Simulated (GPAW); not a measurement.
# SnP (I4mm): the Sn K absorption edge

What does one-electron theory with a core hole give for the Sn K edge of SnP (I4mm)?

Main program and level: GPAW 26.7.0; X-ray absorption from dipole matrix elements to empty bands, plane-wave PAW LDA.

### Step 1. Starting point

The structure is tetragonal, space group I4mm (No. 107). The conventional cell has a = 3.831 Å, b = 3.831 Å, c = 5.963 Å, α = 90.00°, β = 90.00°, γ = 90.00°. Sn has 5 P at 2.55 to 2.74 Å nearest. P has 5 Sn at 2.55 to 2.74 Å nearest. Farther neighbours are not listed.

### Step 2. The field without a hole

The ground state comes first: it tells whether the system has a gap, which decides how the excited electron is treated.

Input file scf.py:

```python
import numpy as np
from ase import Atoms
from ase.parallel import parprint, paropen
from gpaw import GPAW, PW, FermiDirac, Mixer, MixerDif, setup_paths
from gpaw.test import gen
setup_paths.insert(0, '.')
gen('Sn', name='nch1s', xcname='LDA', corehole=(1, 0, 0), write_xml=True)
from gpaw.mpi import world
world.barrier()

atoms = Atoms('SnP',
    cell=[[-1.9155, 1.9155, 2.9815],
     [1.9155, -1.9155, 2.9815],
     [1.9155, 1.9155, -2.9815]],
    scaled_positions=[[0, 0, 0],
     [0.428, 0.428, 0]],
    pbc=True)
atoms.calc = calc = GPAW(legacy_gpaw=True, mode=PW(430, force_complex_dtype=True), xc='LDA', setups={0: 'nch1s'},
    kpts={'size': (9, 9, 9), 'gamma': True}, occupations=FermiDirac(0.05),
    charge=0, mixer=Mixer(0.1, 5, 50), maxiter=150,
    convergence={'density': 0.0001, 'eigenstates': 1e-6}, txt='scf.txt')
energy = atoms.get_potential_energy() + calc.get_reference_energy()
ef = calc.get_fermi_level()
out = dict(energy=energy, fermi=ef, forces=atoms.get_forces().tolist())
parprint(f'all-electron energy {energy:.4f} eV, Fermi level {ef:.4f} eV')
ev = np.array([[calc.get_eigenvalues(k, s) for k in range(len(calc.get_ibz_k_points()))] for s in range(calc.get_number_of_spins())])
out['homo'], out['lumo'], out['counts'] = ev[ev < ef].max(), ev[ev > ef].min(), sorted(set((ev < ef).sum((0, 2)).tolist()))
out['filled'] = (ev[:, 0] < ef).sum(1).tolist()
import json
with paropen('out.json', 'w') as f:
    json.dump(out, f)
```

Run with:

```
$ OMP_NUM_THREADS=1 mpirun -n 4 gpaw python scf.py
```

Numbers of over 12 decimals in the logs are rounded to 6 here.

Output:

```text
Input parameters:
  convergence: {density: 0.0001,
                eigenstates: 1e-06}
  kpts: {gamma: True,
         size: (9, 9, 9)}
  maxiter: 150
  mixer: {backend: pulay,
          beta: 0.1,
          method: separate,
          nmaxold: 5,
          weight: 50}
  mode: {ecut: 430.0,
         force_complex_dtype: True,
         name: pw}
  occupations: {fixmagmom: False,
                name: fermi-dirac,
                width: 0.05}
  setups: {0: nch1s}

Initialize ...

[... PAW data sets ...]

Reference energy: -177138.192618  # eV

Spin-paired calculation

[... convergence settings ...]
Symmetries present (total): 8
  [... symmetry matrices ...]

729 k-points: 9 x 9 x 9 Monkhorst-Pack grid
75 k-points in the irreducible part of the Brillouin zone
       k-points in crystal coordinates                weights
   0:     0.00000000    0.00000000    0.00000000          1/729
   1:     0.11111111   -0.11111111    0.00000000          4/729
   2:     0.11111111   -0.11111111    0.11111111          4/729
   3:     0.11111111    0.00000000    0.00000000          8/729
   4:     0.11111111    0.11111111   -0.11111111          2/729
   5:     0.22222222   -0.22222222    0.00000000          4/729
   6:     0.22222222   -0.22222222    0.11111111          8/729
   7:     0.22222222   -0.22222222    0.22222222          4/729
   8:     0.22222222   -0.11111111    0.00000000         16/729
   9:     0.22222222   -0.11111111    0.11111111          8/729
          ...
  74:     0.44444444    0.44444444    0.44444444          8/729

Wave functions: Plane wave expansion
  Cutoff energy: 430.000 eV
  Number of coefficients (min, max): 866, 903
  Pulay-stress correction: 0.000000 eV/Ang^3 (de/decut=0.000000)
  Using FFTW library
  Wavefunction extrapolation:
    Improved wavefunction reuse through dual PAW basis

Occupation numbers: Fermi-Dirac:
  width: 0.0500  # eV

Eigensolver
   Davidson(niter=2)

Densities:
  Coarse grid: 20*20*20 grid
  Fine grid: 40*40*40 grid
  Total Charge: 0.000000

Density mixing:
  Method: separate
  Backend: pulay
  Linear mixing parameter: 0.1
  old densities: 5
  Width of damping distribution: 1.1
  Damping of long wavelength oscillations: 50

[... Hamiltonian set-up ...]
Number of atoms: 2
Number of atomic orbitals: 13
Number of bands in calculation: 13
Number of valence electrons: 19
Bands to converge: occupied

... initialized

Initializing position-dependent things.

Density initialized from atomic densities
Creating initial wave functions:
  13 bands from LCAO basis set

       P

       Sn

Atomic positions and initial magnetic moments

Positions:
   0 Sn     0.000000    0.000000    0.000000    ( 0.0000,  0.0000,  0.0000)
   1 P      0.000000   -0.000000    2.552164    ( 0.0000,  0.0000,  0.0000)

Unit cell:
           periodic     x           y           z      points  spacing
  1. axis:    yes   -1.915500    1.915500    2.981500    20     0.1612
  2. axis:    yes    1.915500   -1.915500    2.981500    20     0.1612
  3. axis:    yes    1.915500    1.915500   -2.981500    20     0.1354

  Lengths:   4.028352   4.028352   4.028352
  Angles:  123.215583 123.215583  84.515206

Effective grid spacing dv^(1/3) = 0.1762

iter:   1   -10.927858
iter:   2   -10.874560   -1.38  -1.27
iter:   3   -10.771505   -1.96  -1.35
iter:   4   -10.768786   -3.23  -1.70
iter:   5   -10.765870c  -3.48  -1.85
iter:   6   -10.765568c  -4.43  -2.68
iter:   7   -10.765500c  -4.96  -2.89
iter:   8   -10.765452c  -5.05  -3.08
iter:   9   -10.765442c  -6.47c -3.38
iter:  10   -10.765451c  -6.24c -3.43
iter:  11   -10.765461c  -6.52c -3.46
iter:  12   -10.765440c  -5.93  -3.37
iter:  13   -10.765439c  -6.51c -3.91
iter:  14   -10.765439c  -7.74c -4.14c

Converged after 14 iterations.

Dipole moment: (0.000000, -0.000000, -0.426655) |e|*Ang

Energy contributions relative to reference atoms: (reference = -177138.192618)

Kinetic:        +11.942581
Potential:      -10.925425
External:        +0.000000
XC:             -11.780852
Entropy (-ST):   -0.006373
Local:           +0.001444
SIC:             +0.000000
--------------------------
Free energy:    -10.768626
Extrapolated:   -10.765439

Showing only first 2 kpts
 Kpt  Band  Eigenvalues  Occupancy
  0     7      5.64984    2.00000
  0     8      5.64984    2.00000
  0     9      5.99748    2.00000
  0    10     11.18859    0.00000

  1     7      5.24205    2.00000
  1     8      5.60401    2.00000
  1     9      7.63094    0.00041
  1    10     10.63024    0.00000

Fermi level: 7.20604

No gap
No difference between direct/indirect transitions

Forces in eV/Ang:
  0 Sn    0.00000    0.00000   -0.23450
  1 P     0.00000    0.00000    0.24562
Scalar-relativistic atomic LDA calculation for Sn (Tin, Z=50)
Core hole in 1s state (1s occupation: 2.0)
750 radial gridpoints.
|------------------------------------------------|
|------------------------------------------------|
[... the atom generator's iteration count ...]

Energy contributions:
-------------------------
Kinetic:    +6433.602378
XC:          -159.347132
Potential: -12443.201828
-------------------------
Total:      -6168.946582

state      eigenvalue         ekin         rmax
-----------------------------------------------
1s^2.0 : -1063.730537  1353.317949        0.019
2s^2.0 :  -160.675785   281.234255        0.106
2p^6.0 :  -144.457695   266.941499        0.085
3s^2.0 :   -30.987638    80.007389        0.308
3p^6.0 :   -25.667637    74.293258        0.301
3d^10.0:   -17.408854    67.551481        0.251
4s^2.0 :    -4.906972    21.601013        0.745
4p^6.0 :    -3.291998    18.274761        0.788
4d^10.0:    -0.952163    12.016196        0.887
5s^2.0 :    -0.396843     2.800661        2.004
5p^2.0 :    -0.142200     1.472983        2.539
-----------------------------------------------
(units: Bohr and Hartree)

Generating PAW setup
Kinetic energy of the core from tauc = 6485.771847
Cutoffs:
rc(s)=2.270
rc(p)=2.400
rc(d)=2.240
rc(vbar)=2.250
rc(comp)=2.260
rc(nct)=2.400

Kinetic energy of the core states: 6304.893134
Charge: 0.0
Core electrons: 36.0
Valence electrons: 14.0
Pseudo-core charge: 0.328396
Shape function alpha=1.958
Pseudo-electron charge 6.835440
state    eigenvalue         norm
--------------------------------
5s(2) :    -0.396843     1.152734
*s    :     0.603157
5p(2) :    -0.142200     1.024228
*p    :     0.857800
4d(10):    -0.952163     0.215312
*d    :     0.047837
--------------------------------

Diagonalizing with gridspacing h=0.050

state   all-electron     PAW
-------------------------------
5s:      -0.396843    -0.397377
5p:      -0.142200    -0.142842
4d:      -0.952163    -0.953074
*f:                    0.066259
-------------------------------
all-electron energy -177148.9581 eV, Fermi level 7.2060 eV
```

Run time: 6.9 s. Hardware: 4 MPI ranks of Intel Xeon Platinum 8488C (Sapphire Rapids), shared host; peak memory 0.17 GiB.

The mesh shows no gap, so the system is treated as a metal and the core electron is put at the Fermi level (neutral cell).

### Step 3. Spectrum without a core hole, Sn atom 1

This cheap baseline ignores the attraction of the hole: it shows the absorber's empty states as they are in the ground state. The data set with a hole of occupation 0 only carries the core orbital.

The absorber has 1 P at 2.55 Å and 4 P at 2.74 Å (distorted square pyramidal, site symmetry 4mm).

Input file xas.py:

```python
import numpy as np
from ase import Atoms
from ase.parallel import parprint, paropen
from gpaw import GPAW, PW, FermiDirac, Mixer, MixerDif, setup_paths
from gpaw.test import gen
setup_paths.insert(0, '.')
gen('Sn', name='nch1s', xcname='LDA', corehole=(1, 0, 0), write_xml=True)
from gpaw.mpi import world
world.barrier()

atoms = Atoms('SnP',
    cell=[[-1.9155, 1.9155, 2.9815],
     [1.9155, -1.9155, 2.9815],
     [1.9155, 1.9155, -2.9815]],
    scaled_positions=[[0, 0, 0],
     [0.428, 0.428, 0]],
    pbc=True)
atoms.calc = calc = GPAW(legacy_gpaw=True, mode=PW(430, force_complex_dtype=True), xc='LDA', setups={0: 'nch1s'},
    kpts={'size': (12, 12, 12), 'gamma': True}, occupations=FermiDirac(0.1),
    charge=0, mixer=Mixer(0.1, 5, 50), maxiter=150,
    convergence={'density': 0.0001, 'eigenstates': 1e-6}, txt='scf.txt')
energy = atoms.get_potential_energy() + calc.get_reference_energy()
ef = calc.get_fermi_level()
out = dict(energy=energy, fermi=ef, forces=atoms.get_forces().tolist())
parprint(f'all-electron energy {energy:.4f} eV, Fermi level {ef:.4f} eV')
ev = np.array([[calc.get_eigenvalues(k, s) for k in range(len(calc.get_ibz_k_points()))] for s in range(calc.get_number_of_spins())])
out['homo'], out['lumo'], out['counts'] = ev[ev < ef].max(), ev[ev > ef].min(), sorted(set((ev < ef).sum((0, 2)).tolist()))
out['filled'] = (ev[:, 0] < ef).sum(1).tolist()

from ase.units import Ha
from gpaw.xas import dipole_matrix_elements
nb = int(calc.get_number_of_electrons() / 2) + 29
top = nb
nscf = calc.fixed_density(kpts={'size': (9, 9, 9), 'gamma': True},
    convergence={'eigenstates': 1.0}, txt='nscf.txt')
nscf.diagonalize_full_hamiltonian(nbands=nb)
cell = atoms.cell.array
ops = [cell.T @ U.T @ np.linalg.inv(cell.T) for U in nscf.wfs.kd.symmetry.op_scc]
E = np.arange(-25, 34, 0.1)
fwhm = np.interp(E, [4, 25], [8.49, 8.49])
Y, X, zero, highest = 0, 0, 1e9, 1e9
for spin in range(nscf.get_number_of_spins()):
    wfs = nscf.wfs
    mine = wfs.bd.get_slice()  # this rank's bands
    A = dipole_matrix_elements(wfs.setups[0])
    eps = np.zeros((wfs.kd.nibzkpts, nb))
    d = np.zeros((3, A.shape[1], wfs.kd.nibzkpts, nb), complex)
    for kpt in wfs.kpt_u:
        if kpt.s == spin and 0 in kpt.P_ani:
            eps[kpt.k, mine] = kpt.eps_n * Ha
            d[:, :, kpt.k, mine] = (kpt.weight * wfs.nspins / 2) ** 0.5 * np.inner(A, kpt.P_ani[0])
    world.sum(eps)
    world.sum(d)
    T = np.einsum('amkn,bmkn->abkn', d, d.conj()).real
    T = sum(np.einsum('ai,ijkn,bj->abkn', R, T, R) for R in ops) / len(ops)
    empty = eps > ef
    zero, highest = min(zero, eps[empty].min()), min(highest, eps[:, top - 1].min())
    lines = [(eps, T, empty)] if spin == 0 else lines + [(eps, T, empty)]
for eps, T, empty in lines:
    f = np.einsum('aakn->akn', T).reshape(3, -1)
    x = eps.ravel() - zero
    w = np.interp(x, E, fwhm) / 2.35482
    g = np.exp(-0.5 * ((E[:, None] - x) / w) ** 2) / (w * (2 * np.pi) ** 0.5)
    Y = Y + (f * empty.ravel()) @ g.T
    X = X + (f * ~empty.ravel()) @ g.T
out.update(E=E.round(2).tolist(), xas=Y.tolist(), xes=X.tolist(), zero=zero, valid=highest - zero, nk=len(eps), nb=nb)
for i in range(0, len(E), 10):
    parprint(f'{E[i]:7.2f}', *(f'{v:10.3e}' for v in Y[:, i]))
import json
with paropen('out.json', 'w') as f:
    json.dump(out, f)
```

Run with:

```
$ OMP_NUM_THREADS=1 mpirun -n 4 gpaw python xas.py
```

Output:

```text
Input parameters:
  convergence: {density: 0.0001,
                eigenstates: 1e-06}
  kpts: {gamma: True,
         size: (12, 12, 12)}
  maxiter: 150
  mixer: {backend: pulay,
          beta: 0.1,
          method: separate,
          nmaxold: 5,
          weight: 50}
  mode: {ecut: 430.0,
         force_complex_dtype: True,
         name: pw}
  occupations: {fixmagmom: False,
                name: fermi-dirac,
[...]
*d    :     0.047837
--------------------------------

Diagonalizing with gridspacing h=0.050

state   all-electron     PAW
-------------------------------
5s:      -0.396843    -0.397377
5p:      -0.142200    -0.142842
4d:      -0.952163    -0.953074
*f:                    0.066259
-------------------------------
all-electron energy -177148.9665 eV, Fermi level 7.0692 eV
[...]
32.00  1.197e-08  1.197e-08  1.287e-08
  33.00  1.086e-08  1.086e-08  1.118e-08
[key lines of the parts left out:]
Converged after 15 iterations.
Dipole moment: (0.000000, -0.000000, -0.428599) |e|*Ang
Free energy:    -10.782437
Fermi level: 7.06924
```

Elapsed: 30 s, on 4 MPI ranks; peak memory 0.28 GiB.

The Sn K spectrum, Sn atom 1, no core hole (energy from the lowest empty level; intensity scaled to a mean of 1 over the first 20 eV; polarised curves are means over the symmetry-equivalent atoms):

```csv
E (eV),isotropic,ε ⊥ c,ε ∥ c
-2.00,0.33,0.34,0.30
-1.25,0.42,0.44,0.39
-0.50,0.53,0.55,0.50
0.25,0.65,0.66,0.61
1.00,0.76,0.78,0.72
1.75,0.87,0.89,0.84
2.50,0.97,0.99,0.94
3.25,1.06,1.08,1.02
4.00,1.12,1.14,1.09
4.75,1.17,1.19,1.13
5.50,1.20,1.22,1.15
6.25,1.20,1.23,1.16
7.00,1.20,1.22,1.15
7.75,1.18,1.20,1.13
8.50,1.15,1.17,1.10
9.25,1.12,1.14,1.07
10.00,1.09,1.10,1.05
10.75,1.05,1.07,1.02
11.50,1.02,1.03,1.00
12.25,1.00,1.00,0.99
13.00,0.97,0.97,0.97
13.75,0.95,0.95,0.95
14.50,0.94,0.93,0.94
15.25,0.92,0.92,0.92
16.00,0.91,0.91,0.90
16.75,0.90,0.90,0.88
17.50,0.88,0.89,0.86
18.25,0.87,0.88,0.85
19.00,0.86,0.87,0.84
19.75,0.84,0.85,0.83
20.50,0.83,0.83,0.83
21.25,0.82,0.80,0.84
22.00,0.80,0.78,0.86
22.75,0.80,0.76,0.87
23.50,0.79,0.74,0.90
24.25,0.79,0.73,0.92
25.00,0.79,0.72,0.93
25.75,0.79,0.71,0.95
26.50,0.79,0.71,0.95
27.25,0.79,0.72,0.94
28.00,0.79,0.72,0.93
28.75,0.78,0.72,0.90
29.50,0.77,0.72,0.87
30.25,0.75,0.71,0.82
31.00,0.72,0.69,0.77
```

Main maxima below 27 eV (height): 6.2 eV (1.20). A K edge sees empty p states on the absorber.

The same matrix elements for filled bands give the Sn K emission of Sn atom 1 (ground-state approximation; energy from the lowest empty level, largest value 1):

| E (eV) | emission |
| --- | --- |
| -24.00 | 0.00 |
| -23.25 | 0.00 |
| -22.50 | 0.00 |
| -21.75 | 0.00 |
| -21.00 | 0.00 |
| -20.25 | 0.00 |
| -19.50 | 0.01 |
| -18.75 | 0.01 |
| -18.00 | 0.01 |
| -17.25 | 0.02 |
| -16.50 | 0.03 |
| -15.75 | 0.04 |
| -15.00 | 0.05 |
| -14.25 | 0.07 |
| -13.50 | 0.09 |
| -12.75 | 0.12 |
| -12.00 | 0.15 |
| -11.25 | 0.19 |
| -10.50 | 0.24 |
| -9.75 | 0.30 |
| -9.00 | 0.38 |
| -8.25 | 0.47 |
| -7.50 | 0.56 |
| -6.75 | 0.67 |
| -6.00 | 0.77 |
| -5.25 | 0.86 |
| -4.50 | 0.93 |
| -3.75 | 0.98 |
| -3.00 | 1.00 |
| -2.25 | 0.98 |
| -1.50 | 0.93 |
| -0.75 | 0.85 |
| 0.00 | 0.75 |
| 0.75 | 0.64 |
| 1.50 | 0.52 |
| 2.25 | 0.41 |
| 3.00 | 0.31 |

Emission maxima: -3.0 eV (1.00).

### Step 4. Reference energy of the supercell

The photon energy needs a difference of total energies, so the cell and mesh of the coming hole run are first run without a hole.

scf.py: that of step 2 with these lines changed.

```diff
@@ -10,11 +10,17 @@
 
-atoms = Atoms('SnP',
-    cell=[[-1.9155, 1.9155, 2.9815],
-     [1.9155, -1.9155, 2.9815],
-     [1.9155, 1.9155, -2.9815]],
+atoms = Atoms('Sn4P4',
+    cell=[[3.831, -3.831, 0],
+     [-3.831, -3.831, 0],
+     [0, 3.831, -5.963]],
     scaled_positions=[[0, 0, 0],
-     [0.428, 0.428, 0]],
+     [0.75, 0.25, 0.5],
+     [0.5, 0.5, 0],
+     [0.25, 0.75, 0.5],
+     [0.786, 0.786, 0.572],
+     [0.536, 0.036, 0.072],
+     [0.286, 0.286, 0.572],
+     [0.036, 0.536, 0.072]],
     pbc=True)
 atoms.calc = calc = GPAW(legacy_gpaw=True, mode=PW(430, force_complex_dtype=True), xc='LDA', setups={0: 'nch1s'},
-    kpts={'size': (9, 9, 9), 'gamma': True}, occupations=FermiDirac(0.05),
+    kpts={'size': (5, 5, 5), 'gamma': True}, occupations=FermiDirac(0.1),
     charge=0, mixer=Mixer(0.1, 5, 50), maxiter=150,
```

Run with:

```
$ OMP_NUM_THREADS=1 mpirun -n 4 gpaw python scf.py
```

Output:

```text
Input parameters:
  convergence: {density: 0.0001,
                eigenstates: 1e-06}
  kpts: {gamma: True,
         size: (5, 5, 5)}
  maxiter: 150
  mixer: {backend: pulay,
          beta: 0.1,
          method: separate,
          nmaxold: 5,
          weight: 50}
  mode: {ecut: 430.0,
         force_complex_dtype: True,
         name: pw}
  occupations: {fixmagmom: False,
                name: fermi-dirac,
[...]
<dir> UserWarning: Initial realspace grid (27,27,35) inconsistent with symmetries.
  warnings.warn(
<dir> UserWarning: Using symmetrized grid: (35,35,35).

  warnings.warn('Using symmetrized grid: ({},{},{}).\n'.format(*N_c))
<dir> UserWarning: Initial realspace grid (27,27,35) inconsistent with symmetries.
  warnings.warn(
<dir> UserWarning: Using symmetrized grid: (35,35,35).

  warnings.warn('Using symmetrized grid: ({},{},{}).\n'.format(*N_c))
all-electron energy -708595.9098 eV, Fermi level 7.0482 eV
[key lines of the parts left out:]
Converged after 14 iterations.
Dipole moment: (0.000000, -3.167315, 14.950543) |e|*Ang
Free energy:    -43.163868
Fermi level: 7.04822
```

It took 24 s on 4 MPI ranks; peak memory 0.25 GiB; 94 s of CPU time.

Reference energy: -708595.910 eV with the cores included.

(Continued in part 2 of 3.)

[Banner, clock and machine lines of the logs are left out without a mark of their own.]

[Logs are printed without paths, hosts, clocks, repeated set-up lines and the standing remarks that a program may print on its own settings, such as how far it seeks lower states.]

[Hosts, paths, dates, database ids (printed as entryN), source tags and the programs' standing remarks are cut or masked in the printed files.]

[Lists of maxima count a maximum above −3 eV only where it reaches 4 % of the highest in the window and stands out from its surroundings by 2 % of it (1.5 % where it reaches 55 %); shoulders and weaker maxima are passed over, and of the rest the first, up to two pre-edge ones and the few strongest are named.]
